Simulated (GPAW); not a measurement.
# Bands by layer and vacuum level of monolayer ZrHCl

Wanted: the bands by layer, the work function or ionisation potential, and valence spectra of monolayer ZrHCl.

Method: DFT, LDA, PAW datasets of GPAW, plane waves, scalar-relativistic, in GPAW 26.7.0.

### 1. The structure

It takes space group P-3m1 (No. 164, trigonal). The conventional cell has a = 3.359 Å, b = 3.359 Å, c = 9.997 Å, α = 90.00°, β = 90.00°, γ = 120.00°. Nearest to Zr lie 4 H at 2.05 to 2.15 Å and 3 Cl at 2.62 Å. Cl has 3 Zr at 2.62 Å and 1 H at 2.70 Å nearest. H has 4 Zr at 2.05 to 2.15 Å nearest. Farther neighbours and most contacts between anions are not listed.

As a file:

```xyz
6
Lattice="3.3592 0.0000 0.0000 -1.6796 2.9091 0.0000 0.0000 0.0000 9.9971" Properties=species:S:1:pos:R:3 pbc="T T T"
Zr    1.6796    0.9697    3.5077
Zr    0.0000    1.9394    6.4894
Cl    1.6796    0.9697    8.2555
Cl    0.0000    1.9394    1.7415
H     1.6796    0.9697    5.5593
H     0.0000    1.9394    4.4378
```

### 2. The crystal that the slab is cut from

The crystal itself, as given and without relaxation, is the reference for what the surface changes.

run.py reads:

```python
import json
import numpy as np
from ase import Atoms
from ase.parallel import paropen
from gpaw import GPAW, PW, FermiDirac, Mixer, MixerDif, setup_paths

atoms = Atoms(['Zr', 'Zr', 'Cl', 'Cl', 'H', 'H'],
              cell=[[3.359189, 0.0, 0.0], [-1.679594, 2.909143, 0.0], [0.0, 0.0, 9.997075]],
              scaled_positions=[[0.666667, 0.333333, 0.35087], [0.333333, 0.666667, 0.64913], [0.666667, 0.333333, 0.825796], [0.333333, 0.666667, 0.174204], [0.666667, 0.333333, 0.556092], [0.333333, 0.666667, 0.443908]],
              pbc=(True, True, True))
params = dict(mode=PW(500),
              xc='LDA',
              kpts={'size': (12, 12, 4), 'gamma': True},
              occupations=FermiDirac(0.05),
              nbands=-12,
              maxiter=200,
              txt='gs.txt')
atoms.calc = calc = GPAW(**params)
atoms.get_potential_energy()
ef = calc.get_fermi_level()
nk, ns = len(calc.get_ibz_k_points()), calc.get_number_of_spins()
out = dict(free=atoms.get_potential_energy(force_consistent=True), ef=ef, nel=calc.get_number_of_electrons(), cell=atoms.cell[:], frac=atoms.get_scaled_positions(wrap=False),
           eig=[[calc.get_eigenvalues(k, s) for k in range(nk)] for s in range(ns)], forces=atoms.get_forces(apply_constraint=False))
out['site_potential'] = calc.get_atomic_electrostatic_potentials()
dense = calc.fixed_density(kpts={'size': (18, 18, 6), 'gamma': True}, txt='dos.txt')
out['eig_dense'] = [[dense.get_eigenvalues(k, s) for k in range(len(dense.get_ibz_k_points()))] for s in range(ns)]
dos = dense.dos(shift_fermi_level=False)
e = ef + np.arange(-30, 12, 0.05)
out['e'], out['dos'] = e - ef, dos.raw_dos(e, width=0.1)
with paropen('out.json', 'w') as f:
    json.dump(out, f, default=lambda a: a.tolist())
```

Started as:

```console
> OMP_NUM_THREADS=1 mpirun -n 4 gpaw python run.py > run.log
```

Numbers of over 12 decimals in the logs are rounded to 6 here.

Output:

```text
__  _  _
 | _ |_)|_||  |
 |__||  | ||/\| - 26.7.0

units:  Angstrom and eV
cores:  4
OpenMP: True

Versions:

Paths:

Git-hashes:

OMP_NUM_THREADS: 1

Environment variables:
  GPAW_CPUPY:          False
  GPAW_DEBUG:          False
  GPAW_MPI_BACKEND:    cgpaw
  GPAW_MPI_OPTIONS:    None
  GPAW_NO_C_EXTENSION: False
  GPAW_NO_GPU_MPI:     False
  GPAW_TRACE:          False
  GPAW_USE_GPUS:       False

Input parameters:
  mode=PW(ecut=500.0),
  kpts=MonkhorstPack(size=(12, 12, 4), gamma=True),
  maxiter=200,
  nbands=-12,
  occupations=Occupations(name='fermi-dirac', width=0.05, fixmagmom=False),
  xc=XC(name='LDA')

Diagonalizing LCAO Hamiltonian
Converting LCAO to pw mode

           Cl

        Zr

        H  H

           Zr

        Cl

Atoms  # Å, Bohr magnetons
|   | symbol |         x |        y |        z |    initial magnetic moments |
|---|--------|-----------|----------|----------|-----------------------------|
| 0 |     Zr |  1.679596 | 0.969713 | 3.507674 | ( 0.0000,  0.0000,  0.0000) |
| 1 |     Zr | -0.000001 | 1.939430 | 6.489401 | ( 0.0000,  0.0000,  0.0000) |
| 2 |     Cl |  1.679596 | 0.969713 | 8.255545 | ( 0.0000,  0.0000,  0.0000) |
| 3 |     Cl | -0.000001 | 1.939430 | 1.741530 | ( 0.0000,  0.0000,  0.0000) |
| 4 |      H |  1.679596 | 0.969713 | 5.559293 | ( 0.0000,  0.0000,  0.0000) |
| 5 |      H | -0.000001 | 1.939430 | 4.437782 | ( 0.0000,  0.0000,  0.0000) |

Unit cell  # Å
| periodic |         x |        y |        z |  lengths |     angles |
|----------|-----------|----------|----------|----------|------------|
|      yes |  3.359189 | 0.000000 | 0.000000 | 3.359189 |  90.000000 |
|      yes | -1.679594 | 2.909143 | 0.000000 | 3.359189 |  90.000000 |
|      yes |  0.000000 | 0.000000 | 9.997075 | 9.997075 | 119.999993 |

Number of symmetries: 2
Symmetry operations  # r_c * U_cc + t_c -> r_c
|   | kind |            matrix            |
|---|------|------------------------------|
| 0 |  E   |  1, 0, 0,  0, 1, 0,  0, 0, 1 |
| 1 |  i   | -1, 0, 0,  0,-1, 0,  0, 0,-1 |

BZ-sampling:
  Number of BZ points: 576
  Number of IBZ points: 292

  Monkhorst-Pack size: [12, 12, 4]
  Monkhorst-Pack shift: [0.041667, 0.041667, 0.125]

K-points  # in reciprocal-cell coordinates
|     |                                coordinates |     weight |
|-----|--------------------------------------------|------------|
|   0 | ( -0.00000000,  -0.00000000,   0.00000000) | 0.00173611 |
|   1 | ( -0.00000000,  -0.00000000,   0.25000000) | 0.00347222 |
|   2 | ( -0.00000000,  -0.00000000,   0.50000000) | 0.00173611 |
|   3 | ( -0.00000000,   0.08333333,  -0.25000000) | 0.00347222 |
|   4 | ( -0.00000000,   0.08333333,   0.00000000) | 0.00347222 |
|   5 | ( -0.00000000,   0.08333333,   0.25000000) | 0.00347222 |
|   6 | ( -0.00000000,   0.08333333,   0.50000000) | 0.00347222 |
|   7 | ( -0.00000000,   0.16666667,  -0.25000000) | 0.00347222 |
|   8 | ( -0.00000000,   0.16666667,   0.00000000) | 0.00347222 |
|   9 | ( -0.00000000,   0.16666667,   0.25000000) | 0.00347222 |
| ... |                                            |            |
| 291 | (  0.50000000,   0.50000000,   0.50000000) | 0.00173611 |

Plane wave coefficients: 2514
Cutoff: 500.0 eV

Spin-components: 1 (collinear spins)
Bands:           32
Projectors:      28
Spin-degeneracy: 2
Datatype:        complex128

  Storage: CPU
  Wave functions: 369_723_392 bytes (92_430_848 per core)
  Projectors: 335_061_824 bytes (83_765_456 per core)

Parallelization:
  kpt:    4
  domain: 1
  band:   1

Density:
  Valence electrons: 40.0
  Components: 1
  Grid points: [18 18 54]
  Charge: 0.0  # |e|

Potential:
  Grid points: [18 18 54]

species:
  Zr:
    name:    Zirconium
    Z:       40.0
    valence: 12
    core:    28
    charge:  0.0  # [|e|]
    file:    Zr.LDA.gz
    compensation charges:
      type: gauss
      rc: 0.40  # [Å]
      lmax: 2
    cutoffs:
      filter: 2.39  # [Å]
      core: 1.59  # [Å]
    projectors
    | kind |    occ | energy [eV] | rcut [Å] |
    |------|--------|-------------|----------|
    |   4s |  2.000 |     -54.491 |    1.323 |
    |   5s |  2.000 |      -4.587 |    1.323 |
    |   4p |  6.000 |     -32.510 |    1.334 |
    |   5p |  0.000 |      -1.548 |    1.334 |
    |   4d |  2.000 |      -3.736 |    1.244 |
    |    d |        |      23.475 |    1.244 |

    Using partial waves for Zr as LCAO basis

  Cl:
    name:    Chlorine
    Z:       17.0
    valence: 7
    core:    10
    charge:  0.0  # [|e|]
    file:    Cl.LDA.gz
    compensation charges:
      type: gauss
      rc: 0.25  # [Å]
      lmax: 2
    cutoffs:
      filter: 1.40  # [Å]
      core: 1.49  # [Å]
    projectors
    | kind |    occ | energy [eV] | rcut [Å] |
    |------|--------|-------------|----------|
    |   3s |  2.000 |     -20.688 |    0.794 |
    |   3p |  5.000 |      -8.701 |    0.794 |
    |    s |        |       6.523 |    0.794 |
    |    p |        |      18.511 |    0.794 |
    |    d |        |       0.000 |    0.794 |

    Using partial waves for Cl as LCAO basis

  H:
    name:    Hydrogen
    Z:       1.0
    valence: 1
    core:    0
    charge:  0.0  # [|e|]
    file:    H.LDA.gz
    compensation charges:
      type: gauss
      rc: 0.15  # [Å]
      lmax: 2
    cutoffs:
      filter: 0.85  # [Å]
      core: 0.53  # [Å]
    projectors
    | kind |    occ | energy [eV] | rcut [Å] |
    |------|--------|-------------|----------|
    |   1s |  1.000 |      -6.353 |    0.476 |
    |    s |        |      20.858 |    0.476 |
    |    p |        |       0.000 |    0.476 |

    Using partial waves for H as LCAO basis

Reference energy: -220635.642574  # eV

eigensolver:
  PPCG
  Converge bands: occupied
  niter=2

density mixing:
  MSR1-Mixer
  Pratt-step length: 0.05
  Maximum mixing coefficient: 0.75
  Old densities: 10
  SVD Regularization: 0.005
  Good broyden scale: 1.0
  Trust region scale: 1.0
  Backstep threshold: 4.0
  History deletion threshold: 6.0
  Fourier metric: weight=20.0, sigma=0.015

occupation numbers:
  Fermi-Dirac:
    width: 0.0500  # eV

poisson solver:
  ecut: 4000.0  # eV

xc functional:
  name: None

Initialization done in: 8.317 s

convergence criteria:
- Maximum [total energy] change in last 3 cyles: 0.0005 eV / valence electron
- Maximum integral of absolute [dens]ity change: 0.0001 electrons / valence electron
- Maximum integral of absolute [eigenst]ate change: 4e-08 eV^2 / valence electron
maximum number of iterations: 200

SCF iterations
|iter     |     time |      energy | eigst |  dens |
|---------|----------|-------------|-------|-------|
|iter:   1|       0s |  -36.259930 | +0.23 |       |
|iter:   2|      12s |  -35.809133 | -1.35 | -1.18 |
|iter:   3|      24s |  -34.841807 | -1.22 | -1.23 |
|iter:   4|      37s |  -34.727999 | -2.00 | -1.62 |
|iter:   5|      49s |  -34.725388 | -2.91 | -2.00 |
|iter:   6|      61s |  -34.723521c| -3.49 | -2.39 |
|iter:   7|      73s |  -34.723579c| -5.07 | -2.97 |
|iter:   8|      85s |  -34.723580c| -6.29 | -3.57 |
|iter:   9|      97s |  -34.723581c| -7.36 | -4.19c|
|iter:  10|     103s |  -34.723581c| -7.88c| -4.81c|

Converged in 10 steps
SCF loop duration: 114.415 s (11.441 s/step)
Energy contributions relative to reference atoms: (reference = -220635.642574)

Energy contributions:
  Kinetic:          11.616779
  Coulomb:         -15.972149
  Zero:              0.672024
  External:          0.000000
  Xc:              -31.031771
  Entropy:          -0.016924
  Spinorbit:         0.000000
  ----------------------------
  Free energy:     -34.732043
  Extrapolated:    -34.723581

dipole moment: (0.000002, 0.000004, 0.000014)  # |e|*Ang

Fermi level: 6.960
Eigenvalues  # (at kpt = [-0.000, -0.000, 0.000])
| band index |      eig [eV] | occ [0-2] |
|------------|---------------|-----------|
|          0 |       -42.545 |     2.000 |
|        ... |               |           |
|         11 |         0.050 |     2.000 |
|         12 |         1.212 |     2.000 |
|         13 |         2.695 |     2.000 |
|         14 |         2.695 |     2.000 |
|         15 |         2.699 |     2.000 |
|         16 |         2.699 |     2.000 |
|         17 |         3.202 |     2.000 |
|         18 |         5.806 |     2.000 |
|         19 |         7.181 |     0.024 |
|         20 |         7.181 |     0.024 |
|         21 |         7.468 |     0.000 |
|         22 |         7.468 |     0.000 |
|         23 |         9.044 |     0.000 |
|         24 |         9.044 |     0.000 |
|         25 |         9.268 |     0.000 |
|         26 |         9.268 |     0.000 |
|        ... |               |           |
|         31 |        14.817 |     0.000 |

No gap
No difference between direct/indirect transitions

Forces  # eV/Ang
|        x |        y |        z |
|----------|----------|----------|
| -0.00001 |  0.00001 | -0.16732 |  # Zr   0
|  0.00001 | -0.00001 |  0.16732 |  # Zr   1
| -0.00001 |  0.00001 | -0.59141 |  # Cl   2
|  0.00001 | -0.00001 |  0.59141 |  # Cl   3
| -0.00001 |  0.00000 |  0.06142 |  # H    4
|  0.00001 | -0.00000 | -0.06142 |  # H    5

Force computation time: 0.799  # s
```

It took 7.7 min on 4 MPI ranks of Arm Neoverse V1, shared host; 31 min of CPU time.

Numbers from this step:

| Item | Value |
| --- | --- |
| free energy | -34.73 eV |
| Fermi energy | 6.960 eV |
| DOS at the Fermi level | 1.505 states/eV/cell |

The DOS has structure finer than the step of the table below, so its rows give means over 0.5 eV, whole bins alone (the curve runs from -18.8 to 3.45 eV). Peaks (eV: height): -16.85: 9.44, -6.45: 5.25, -6.05: 7.00, -4.95: 7.85, -1.65: 4.96, 2.35: 9.28, 2.85: 6.16.

The DOS by E, zero at the Fermi level; means over each step:

```csv
E (eV),DOS (states/eV/cell)
-18.0,1.0e-4
-17.5,1.38
-17.0,6.21
-16.5,0.409
-16.0,0
-15.5,0
-15.0,0
-14.5,0
-14.0,0
-13.5,0
-13.0,0
-12.5,0
-12.0,0
-11.5,0
-11.0,0
-10.5,0
-10.0,0
-9.5,0
-9.0,0
-8.5,0.250
-8.0,0.633
-7.5,2.03
-7.0,2.90
-6.5,4.72
-6.0,4.83
-5.5,4.27
-5.0,7.07
-4.5,4.48
-4.0,0.792
-3.5,0.0103
-3.0,0
-2.5,0
-2.0,0.539
-1.5,2.55
-1.0,2.65
-0.5,1.62
0.0,1.51
0.5,2.95
1.0,2.72
1.5,1.82
2.0,4.87
2.5,7.10
3.0,4.80
```

(Continued in part 2 of 6.)

[Logs are printed without paths, hosts, clocks, repeated set-up lines and the standing remarks that a program may print on its own settings, such as how far it seeks lower states.]

[Hosts, paths, dates, database ids (printed as entryN), source tags and the programs' standing remarks are cut or masked in the printed files.]

[Maps of the electrostatic potential energy from the unnamed code leave out the sawtooth potential of an applied field or a dipole correction, so their vacuum need not be flat; work functions include it.]
